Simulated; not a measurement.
**Collinear magnetic orders of Cr3Te4**

Aim: find out whether Cr3Te4 carries moments, and which collinear order costs least.

Main program and level: unnamed code; PBEsol with U = 3.5 eV on Cr d; plane-wave spin-polarised DFT, collinear, default PAW files, self-consistent single point.

Most raw output is cut from this account.

## 1. Starting point

The structure is monoclinic, space group C2/m (No. 12). The conventional cell has a = 14.252 Å, b = 4.003 Å, c = 6.984 Å, α = 90.00°, β = 118.07°, γ = 90.00°. Cr has 6 Te at 2.80 to 2.83 Å nearest. Nearest to Cr lie 6 Te at 2.72 to 2.85 Å. Nearest to Te lie 5 Cr at 2.81 to 2.85 Å. Nearest to Te lie 4 Cr at 2.72 to 2.80 Å. Farther neighbours and most contacts between anions are not listed.

## 2. Order 1, typed as ferro +++

The density is converged from the given moments; the state reached depends on that start.

All moments start parallel, the simplest order.

Contents of input.yaml:

```yaml
crystal:
  lattice:
    - [7.1258971325, -2.00129484, 0.0]
    - [7.1258971325, 2.00129484, 0.0]
    - [-3.2858711977, 0.0, 6.1627202627]
  atoms:
    - { symbol: Cr, position: [0.0, 0.0, 0.0], spin: 3.0 }
    - { symbol: Cr, position: [0.7406675, 0.7406675, 0.72285042], spin: 3.0 }
    - { symbol: Cr, position: [0.2593325, 0.2593325, 0.27714958], spin: 3.0 }
    - { symbol: Te, position: [0.63333127, 0.63333127, 0.9733652] }
    - { symbol: Te, position: [0.36666873, 0.36666873, 0.0266348] }
    - { symbol: Te, position: [0.87738752, 0.87738752, 0.54784175] }
    - { symbol: Te, position: [0.12261248, 0.12261248, 0.45215825] }
magnetization:
  spin_polarized: true
kpoints:
  mp_grid: { grid: [8, 8, 6] }
hamiltonian:
  xc: pbesol
  hubbard: { sites: [{ species: Cr, l: d, u_eff: 3.5 }] }
scf:
  occupations: { method: fermi_dirac, width: 0.05 }
checkpoint:
  write: ground.run
  compress: false
  write_wavefunctions: false
  write_every: 100000
output:
  write_density: true
  write_potential: true
  elf: true
  volumetric_format: npy
```

Started as:

```sh
dft run input.yaml --threads 4 --pin off --max-ram 15360MiB --backend cpu --events-out ev --progress --plain --runs-dir out
```

The job ended after 77 s (4 threads of Arm Neoverse V2, shared host; peak memory 2.4 GiB; 4.8 min of CPU time).

Site moment by atom:

| atom | site moment (μB) |
| --- | --- |
| Cr1 | 3.78 |
| Cr2 | 3.61 |
| Cr3 | 3.61 |
| Te4 | -0.31 |
| Te5 | -0.31 |
| Te6 | -0.33 |
| Te7 | -0.33 |

The run ends ferromagnetic, with moments up to 3.78 μB.

Spin density in the ac plane of the conventional cell at fractional y = 0.000, with atoms of Cr and Te within 0.2 Å of it.

Values in e/Å³, 10 rows by 16 columns, each cell a mean:
```
1.2 0.0 0.0 0.0 0.0 0.0 0.0 0.0 0.0 0.0 0.0 0.0 0.1 0.0 0.1 1.6
0.1 0.0 0.0 0.0 0.0 0.0 0.0 0.0 0.0 0.0 0.0 0.2 0.7 0.1 0.1 0.2
0.0 0.0 0.0 0.0 0.0 0.0 0.0 0.0 0.0 0.0 0.1 2.1 2.0 0.1 0.0 0.0
0.0 0.0 0.0 0.0 0.0 0.0 0.0 0.0 0.0 0.0 0.2 1.3 0.4 0.0 0.0 0.0
0.0 0.0 0.0 0.0 0.0 0.0 0.0 0.0 0.0 0.0 0.1 0.1 0.0 0.0 0.0 0.0
0.0 0.0 0.0 0.0 0.2 0.1 0.0 0.0 0.0 0.0 0.0 0.0 0.0 0.0 0.0 0.0
0.0 0.0 0.0 0.4 2.1 0.3 0.0 0.0 0.0 0.0 0.0 0.0 0.0 0.0 0.0 0.0
0.0 0.0 0.0 1.3 2.2 0.1 0.0 0.0 0.0 0.0 0.0 0.0 0.0 0.0 0.0 0.0
0.3 0.1 0.1 0.3 0.2 0.0 0.0 0.0 0.0 0.0 0.0 0.0 0.0 0.0 0.0 0.1
2.5 0.2 0.0 0.0 0.0 0.0 0.0 0.0 0.0 0.0 0.0 0.0 0.0 0.0 0.0 1.2
```
Columns run along a (14.3 Å), rows up along c (7.0 Å), edges of the conventional cell, whose origin can differ from the input's. Atoms in or near the plane, at fractional coordinates: Cr at (0.00, 0.00), Cr at (0.74, 0.72), Cr at (0.26, 0.28), Te at (0.63, 0.97), Te at (0.37, 0.03), Te at (0.88, 0.55), Te at (0.12, 0.45).

Valence density in the ac plane of the conventional cell at fractional y = 0.000, with atoms of Cr and Te within 0.2 Å of it. It is the smooth field of the valence electrons, not physical close to the nuclei.

Ten steps, logarithmic in the rise over the least value, from '0' (0 e/Å³) to '9' (20 e/Å³), each cell a mean:
```
9621000000124786321001258985210000001379
5310000000123543210001357763211111001356
2100000000122221100001245432123321001233
1000000000111110000001222221367631111111
0000000000000000000000111112699731112221
0000000110000000000000000014898521233321
0000112211000000000000000014775222466421
0001233321000000000000000012432124788521
0012566421000000000000000011111136898421
0125898521101100000000000000001236875210
0137997321122110000000000000001234542100
1246874222564210000000000000001122221000
1234432226886210000000000000000111100000
1122221148995211100000000000000000000000
1111111258863111211000000001110000000000
1221111245531223322100000112110000000001
4431101122112356632100011233211000000012
8752100111113688742100123665310000000136
9841000000124798631001236886310000001259
```
Columns run along a (14.3 Å), rows up along c (7.0 Å), edges of the conventional cell, whose origin can differ from the input's. Atoms in or near the plane, at fractional coordinates: Cr at (0.00, 0.00), Cr at (0.74, 0.72), Cr at (0.26, 0.28), Te at (0.63, 0.97), Te at (0.37, 0.03), Te at (0.88, 0.55), Te at (0.12, 0.45).

ELF in the ac plane of the conventional cell at fractional y = 0.000, with atoms of Cr and Te within 0.2 Å of it. It is the smooth field of the valence electrons, not physical close to the nuclei.

Values, 10 rows by 16 columns, each cell a mean:
```
0.51 0.15 0.10 0.13 0.50 0.27 0.43 0.30 0.46 0.26 0.18 0.50 0.17 0.16 0.17 0.63
0.16 0.08 0.04 0.14 0.54 0.52 0.31 0.12 0.54 0.50 0.57 0.36 0.43 0.17 0.23 0.25
0.22 0.05 0.18 0.21 0.24 0.17 0.05 0.06 0.38 0.58 0.35 0.66 0.67 0.37 0.56 0.58
0.23 0.38 0.53 0.46 0.14 0.06 0.07 0.04 0.07 0.15 0.19 0.61 0.39 0.48 0.27 0.59
0.32 0.50 0.26 0.48 0.19 0.15 0.13 0.03 0.02 0.10 0.17 0.17 0.46 0.22 0.16 0.55
0.52 0.21 0.18 0.48 0.23 0.17 0.12 0.03 0.03 0.10 0.14 0.14 0.46 0.37 0.51 0.33
0.61 0.39 0.49 0.40 0.73 0.27 0.22 0.16 0.04 0.05 0.05 0.10 0.36 0.50 0.34 0.15
0.48 0.53 0.35 0.57 0.68 0.38 0.62 0.52 0.10 0.06 0.23 0.34 0.19 0.12 0.04 0.14
0.30 0.19 0.16 0.28 0.33 0.54 0.40 0.57 0.18 0.33 0.50 0.57 0.22 0.04 0.08 0.16
0.76 0.21 0.17 0.15 0.47 0.19 0.18 0.49 0.29 0.43 0.16 0.48 0.20 0.11 0.15 0.50
```
Columns run along a (14.3 Å), rows up along c (7.0 Å), edges of the conventional cell, whose origin can differ from the input's. Atoms in or near the plane, at fractional coordinates: Cr at (0.00, 0.00), Cr at (0.74, 0.72), Cr at (0.26, 0.28), Te at (0.63, 0.97), Te at (0.37, 0.03), Te at (0.88, 0.55), Te at (0.12, 0.45).

## 3. Start 2: antiferro q=(1/2,1/2,0) +−−+−+

Wavevectors q are in fractions of the reciprocal vectors of the first cell as typed.

Now an order with opposed moments, at the same cutoff and smearing.

To compare like with like, the orbital state of the lowest run so far is carried over.

The cell is doubled to 14 atoms to hold this order.

Contents of input.yaml:

```yaml
crystal:
  lattice:
    - [14.251794265, -4.00258968, 0.0]
    - [14.251794265, 0.0, 0.0]
    - [-3.2858711977, 0.0, 6.1627202627]
  atoms:
    - { symbol: Cr, position: [0.0, 0.0, 0.0], spin: 3.0 }
    - { symbol: Cr, position: [0.5, 0.0, 0.0], spin: -3.0 }
    - { symbol: Cr, position: [0.0, 0.7406675, 0.72285042], spin: -3.0 }
    - { symbol: Cr, position: [0.5, 0.7406675, 0.72285042], spin: 3.0 }
    - { symbol: Cr, position: [0.0, 0.2593325, 0.27714958], spin: -3.0 }
    - { symbol: Cr, position: [0.5, 0.2593325, 0.27714958], spin: 3.0 }
    - { symbol: Te, position: [0.0, 0.63333127, 0.9733652] }
    - { symbol: Te, position: [0.5, 0.63333127, 0.9733652] }
    - { symbol: Te, position: [0.0, 0.36666873, 0.0266348] }
    - { symbol: Te, position: [0.5, 0.36666873, 0.0266348] }
    - { symbol: Te, position: [0.0, 0.87738752, 0.54784175] }
    - { symbol: Te, position: [0.5, 0.87738752, 0.54784175] }
    - { symbol: Te, position: [0.0, 0.12261248, 0.45215825] }
    - { symbol: Te, position: [0.5, 0.12261248, 0.45215825] }
magnetization:
  spin_polarized: true
kpoints:
  mp_grid: { grid: [4, 8, 6] }
hamiltonian:
  xc: pbesol
  hubbard:
    occupation_matrices:
      a0_more:
        matrix:
          - [0.814, 0.0301, 0.0, 0.0034, 0.0]
          - [0.0301, 0.969, 0.0, -0.0034, 0.0]
          - [0.0, 0.0, 0.9723, 0.0, -0.0173]
          - [0.0034, -0.0034, 0.0, 0.9846, 0.0]
          - [0.0, 0.0, -0.0173, 0.0, 0.8031]
      a0_less:
        matrix:
          - [0.1362, -0.0137, 0.0, -0.0009, 0.0]
          - [-0.0137, 0.045, 0.0, -0.0076, 0.0]
          - [0.0, 0.0, 0.0356, 0.0, 0.0089]
          - [-0.0009, -0.0076, 0.0, 0.0375, 0.0]
          - [0.0, 0.0, 0.0089, 0.0, 0.1351]
      a1_more:
        matrix:
          - [0.9674, 0.0377, 0.0, 0.0413, 0.0]
          - [0.0377, 0.8763, 0.0, -0.1108, 0.0]
          - [0.0, 0.0, 0.7989, 0.0, 0.0932]
          - [0.0413, -0.1108, 0.0, 0.8677, 0.0]
          - [0.0, 0.0, 0.0932, 0.0, 0.9355]
      a1_less:
        matrix:
          - [0.0435, -0.0173, 0.0, -0.0192, 0.0]
          - [-0.0173, 0.1019, 0.0, 0.0603, 0.0]
          - [0.0, 0.0, 0.1426, 0.0, -0.0487]
          - [-0.0192, 0.0603, 0.0, 0.1045, 0.0]
          - [0.0, 0.0, -0.0487, 0.0, 0.063]
      a2_more:
        matrix:
          - [0.9674, 0.0377, 0.0, 0.0413, 0.0]
          - [0.0377, 0.8763, 0.0, -0.1108, 0.0]
          - [0.0, 0.0, 0.7989, 0.0, 0.0932]
          - [0.0413, -0.1108, 0.0, 0.8677, 0.0]
          - [0.0, 0.0, 0.0932, 0.0, 0.9355]
      a2_less:
        matrix:
          - [0.0435, -0.0173, 0.0, -0.0192, 0.0]
          - [-0.0173, 0.1019, 0.0, 0.0603, 0.0]
          - [0.0, 0.0, 0.1426, 0.0, -0.0487]
          - [-0.0192, 0.0603, 0.0, 0.1045, 0.0]
          - [0.0, 0.0, -0.0487, 0.0, 0.063]
    sites:
      - { site: 0, l: d, u_eff: 3.5, starting_ns: [{ spin: up, occupation_matrix: a0_more }, { spin: down, occupation_matrix: a0_less }] }
      - { site: 1, l: d, u_eff: 3.5, starting_ns: [{ spin: up, occupation_matrix: a0_less }, { spin: down, occupation_matrix: a0_more }] }
      - { site: 2, l: d, u_eff: 3.5, starting_ns: [{ spin: up, occupation_matrix: a1_less }, { spin: down, occupation_matrix: a1_more }] }
      - { site: 3, l: d, u_eff: 3.5, starting_ns: [{ spin: up, occupation_matrix: a1_more }, { spin: down, occupation_matrix: a1_less }] }
      - { site: 4, l: d, u_eff: 3.5, starting_ns: [{ spin: up, occupation_matrix: a2_less }, { spin: down, occupation_matrix: a2_more }] }
      - { site: 5, l: d, u_eff: 3.5, starting_ns: [{ spin: up, occupation_matrix: a2_more }, { spin: down, occupation_matrix: a2_less }] }
scf:
  occupations: { method: fermi_dirac, width: 0.05 }
  lower_state_search: "off"
checkpoint:
  write: ground.run
  compress: false
  write_wavefunctions: false
  write_every: 100000
```

Run time: 75 s. Hardware: 4 threads; peak memory 4.9 GiB.

Site moment by atom:

| atom | site moment (μB) |
| --- | --- |
| Cr1 | 3.80 |
| Cr2 | -3.80 |
| Cr3 | -3.58 |
| Cr4 | 3.58 |
| Cr5 | -3.58 |
| Cr6 | 3.58 |
| Te7 | 0.05 |
| Te8 | -0.05 |
| Te9 | 0.05 |
| Te10 | -0.05 |
| Te11 | -0.11 |
| Te12 | 0.11 |
| Te13 | -0.11 |
| Te14 | 0.11 |

The program warns that the typed orbital occupations were not kept in this run.

The run ends antiferromagnetic, with moments up to 3.80 μB, 59.7 meV an atom above the first run in free energy.

## 4. Start 3: antiferro q=(0,0,1/2) +−+−+−

A self-consistent run from these starting moments shows which magnetic state they lead to.

To compare like with like, the orbital state of the lowest run so far is carried over.

The cell is doubled to 14 atoms to hold this order.

This run holds the same structure in another cell (a 14.803 → 7.402 Å, b 14.252 → 7.402 Å, c 6.984 → 13.968 Å, α 118.1 → 116.9°, γ 15.7 → 31.4°).

Contents of input.yaml:

```yaml
crystal:
  lattice:
    - [7.1258971325, -2.00129484, 0.0]
    - [7.1258971325, 2.00129484, 0.0]
    - [-6.5717423954, 0.0, 12.3254405254]
  atoms:
    - { symbol: Cr, position: [0.0, 0.0, 0.0], spin: 3.0 }
    - { symbol: Cr, position: [0.0, 0.0, 0.5], spin: -3.0 }
    - { symbol: Cr, position: [0.7406675, 0.7406675, 0.36142521], spin: 3.0 }
    - { symbol: Cr, position: [0.7406675, 0.7406675, 0.86142521], spin: -3.0 }
    - { symbol: Cr, position: [0.2593325, 0.2593325, 0.13857479], spin: 3.0 }
    - { symbol: Cr, position: [0.2593325, 0.2593325, 0.63857479], spin: -3.0 }
    - { symbol: Te, position: [0.63333127, 0.63333127, 0.4866826] }
    - { symbol: Te, position: [0.63333127, 0.63333127, 0.9866826] }
    - { symbol: Te, position: [0.36666873, 0.36666873, 0.0133174] }
    - { symbol: Te, position: [0.36666873, 0.36666873, 0.5133174] }
    - { symbol: Te, position: [0.87738752, 0.87738752, 0.273920875] }
    - { symbol: Te, position: [0.87738752, 0.87738752, 0.773920875] }
    - { symbol: Te, position: [0.12261248, 0.12261248, 0.226079125] }
    - { symbol: Te, position: [0.12261248, 0.12261248, 0.726079125] }
magnetization:
  spin_polarized: true
kpoints:
  mp_grid: { grid: [8, 8, 3] }
hamiltonian:
  xc: pbesol
  hubbard:
    occupation_matrices:
      a0_more:
        matrix:
          - [0.814, 0.0301, 0.0, 0.0034, 0.0]
          - [0.0301, 0.969, 0.0, -0.0034, 0.0]
          - [0.0, 0.0, 0.9723, 0.0, -0.0173]
          - [0.0034, -0.0034, 0.0, 0.9846, 0.0]
          - [0.0, 0.0, -0.0173, 0.0, 0.8031]
      a0_less:
        matrix:
          - [0.1362, -0.0137, 0.0, -0.0009, 0.0]
          - [-0.0137, 0.045, 0.0, -0.0076, 0.0]
          - [0.0, 0.0, 0.0356, 0.0, 0.0089]
          - [-0.0009, -0.0076, 0.0, 0.0375, 0.0]
          - [0.0, 0.0, 0.0089, 0.0, 0.1351]
      a1_more:
        matrix:
          - [0.9674, 0.0377, 0.0, 0.0413, 0.0]
          - [0.0377, 0.8763, 0.0, -0.1108, 0.0]
          - [0.0, 0.0, 0.7989, 0.0, 0.0932]
          - [0.0413, -0.1108, 0.0, 0.8677, 0.0]
          - [0.0, 0.0, 0.0932, 0.0, 0.9355]
      a1_less:
        matrix:
          - [0.0435, -0.0173, 0.0, -0.0192, 0.0]
          - [-0.0173, 0.1019, 0.0, 0.0603, 0.0]
          - [0.0, 0.0, 0.1426, 0.0, -0.0487]
          - [-0.0192, 0.0603, 0.0, 0.1045, 0.0]
          - [0.0, 0.0, -0.0487, 0.0, 0.063]
      a2_more:
        matrix:
          - [0.9674, 0.0377, 0.0, 0.0413, 0.0]
          - [0.0377, 0.8763, 0.0, -0.1108, 0.0]
          - [0.0, 0.0, 0.7989, 0.0, 0.0932]
          - [0.0413, -0.1108, 0.0, 0.8677, 0.0]
          - [0.0, 0.0, 0.0932, 0.0, 0.9355]
      a2_less:
        matrix:
          - [0.0435, -0.0173, 0.0, -0.0192, 0.0]
          - [-0.0173, 0.1019, 0.0, 0.0603, 0.0]
          - [0.0, 0.0, 0.1426, 0.0, -0.0487]
          - [-0.0192, 0.0603, 0.0, 0.1045, 0.0]
          - [0.0, 0.0, -0.0487, 0.0, 0.063]
    sites:
      - { site: 0, l: d, u_eff: 3.5, starting_ns: [{ spin: up, occupation_matrix: a0_more }, { spin: down, occupation_matrix: a0_less }] }
      - { site: 1, l: d, u_eff: 3.5, starting_ns: [{ spin: up, occupation_matrix: a0_less }, { spin: down, occupation_matrix: a0_more }] }
      - { site: 2, l: d, u_eff: 3.5, starting_ns: [{ spin: up, occupation_matrix: a1_more }, { spin: down, occupation_matrix: a1_less }] }
      - { site: 3, l: d, u_eff: 3.5, starting_ns: [{ spin: up, occupation_matrix: a1_less }, { spin: down, occupation_matrix: a1_more }] }
      - { site: 4, l: d, u_eff: 3.5, starting_ns: [{ spin: up, occupation_matrix: a2_more }, { spin: down, occupation_matrix: a2_less }] }
      - { site: 5, l: d, u_eff: 3.5, starting_ns: [{ spin: up, occupation_matrix: a2_less }, { spin: down, occupation_matrix: a2_more }] }
scf:
  occupations: { method: fermi_dirac, width: 0.05 }
  lower_state_search: "off"
checkpoint:
  write: ground.run
  compress: false
  write_wavefunctions: false
  write_every: 100000
```

Elapsed: 2.1 min, on 4 threads; peak memory 4.1 GiB; 8 min of CPU time.

Site moment by atom:

| atom | site moment (μB) |
| --- | --- |
| Cr1 | 3.80 |
| Cr2 | -3.80 |
| Cr3 | 3.61 |
| Cr4 | -3.61 |
| Cr5 | 3.59 |
| Cr6 | -3.59 |
| Te7 | 0.16 |
| Te8 | -0.16 |
| Te9 | -0.05 |
| Te10 | 0.05 |
| Te11 | -0.21 |
| Te12 | 0.21 |
| Te13 | -0.29 |
| Te14 | 0.29 |

The program warns that the typed orbital occupations were not kept in this run.

The run ends antiferromagnetic, with moments up to 3.80 μB, 40.3 meV an atom above the first run in free energy.

## 5. Start 4: antiferro q=(0,1/2,0) +−+−+−

To compare like with like, the orbital state of the lowest run so far is carried over.

The cell is doubled to 14 atoms to hold this order.

This run holds the same structure in another cell (b 7.402 → 14.803 Å, c 13.968 → 6.984 Å).

input.yaml, the sections that differ from step 4:

```yaml
crystal:
  lattice:
    - [7.1258971325, -2.00129484, 0.0]
    - [14.251794265, 4.00258968, 0.0]
    - [-3.2858711977, 0.0, 6.1627202627]
  atoms:
    - { symbol: Cr, position: [0.0, 0.0, 0.0], spin: 3.0 }
    - { symbol: Cr, position: [0.0, 0.5, 0.0], spin: -3.0 }
    - { symbol: Cr, position: [0.7406675, 0.37033375, 0.72285042], spin: 3.0 }
    - { symbol: Cr, position: [0.7406675, 0.87033375, 0.72285042], spin: -3.0 }
    - { symbol: Cr, position: [0.2593325, 0.12966625, 0.27714958], spin: 3.0 }
    - { symbol: Cr, position: [0.2593325, 0.62966625, 0.27714958], spin: -3.0 }
    - { symbol: Te, position: [0.63333127, 0.316665635, 0.9733652] }
    - { symbol: Te, position: [0.63333127, 0.816665635, 0.9733652] }
    - { symbol: Te, position: [0.36666873, 0.183334365, 0.0266348] }
    - { symbol: Te, position: [0.36666873, 0.683334365, 0.0266348] }
    - { symbol: Te, position: [0.87738752, 0.43869376, 0.54784175] }
    - { symbol: Te, position: [0.87738752, 0.93869376, 0.54784175] }
    - { symbol: Te, position: [0.12261248, 0.06130624, 0.45215825] }
    - { symbol: Te, position: [0.12261248, 0.56130624, 0.45215825] }
kpoints:
  mp_grid: { grid: [8, 4, 6] }
# magnetization, hamiltonian, scf, checkpoint: as in step 4
```

Wall time 3.4 min (4 threads); peak memory 6.3 GiB; 13 min of CPU time.

The program warns that the typed orbital occupations were not kept in this run.

The run ends antiferromagnetic, with moments up to 3.81 μB, 62.5 meV an atom above the first run in free energy.

(Continued in part 2 of 2.)

[Logs and program files are shortened in this print: banners, set-up blocks, solver, clock and traceback lines can be left out without a mark of their own.]

[Logs are printed without paths, hosts, clocks, repeated set-up lines and the standing remarks that a program may print on its own settings, such as how far it seeks lower states.]

[Hosts, paths, dates, database ids (printed as entryN), source tags and the programs' standing remarks are cut or masked in the printed files.]

[Where a cell is said to come from a database of computed structures, the database is the Materials Project.]
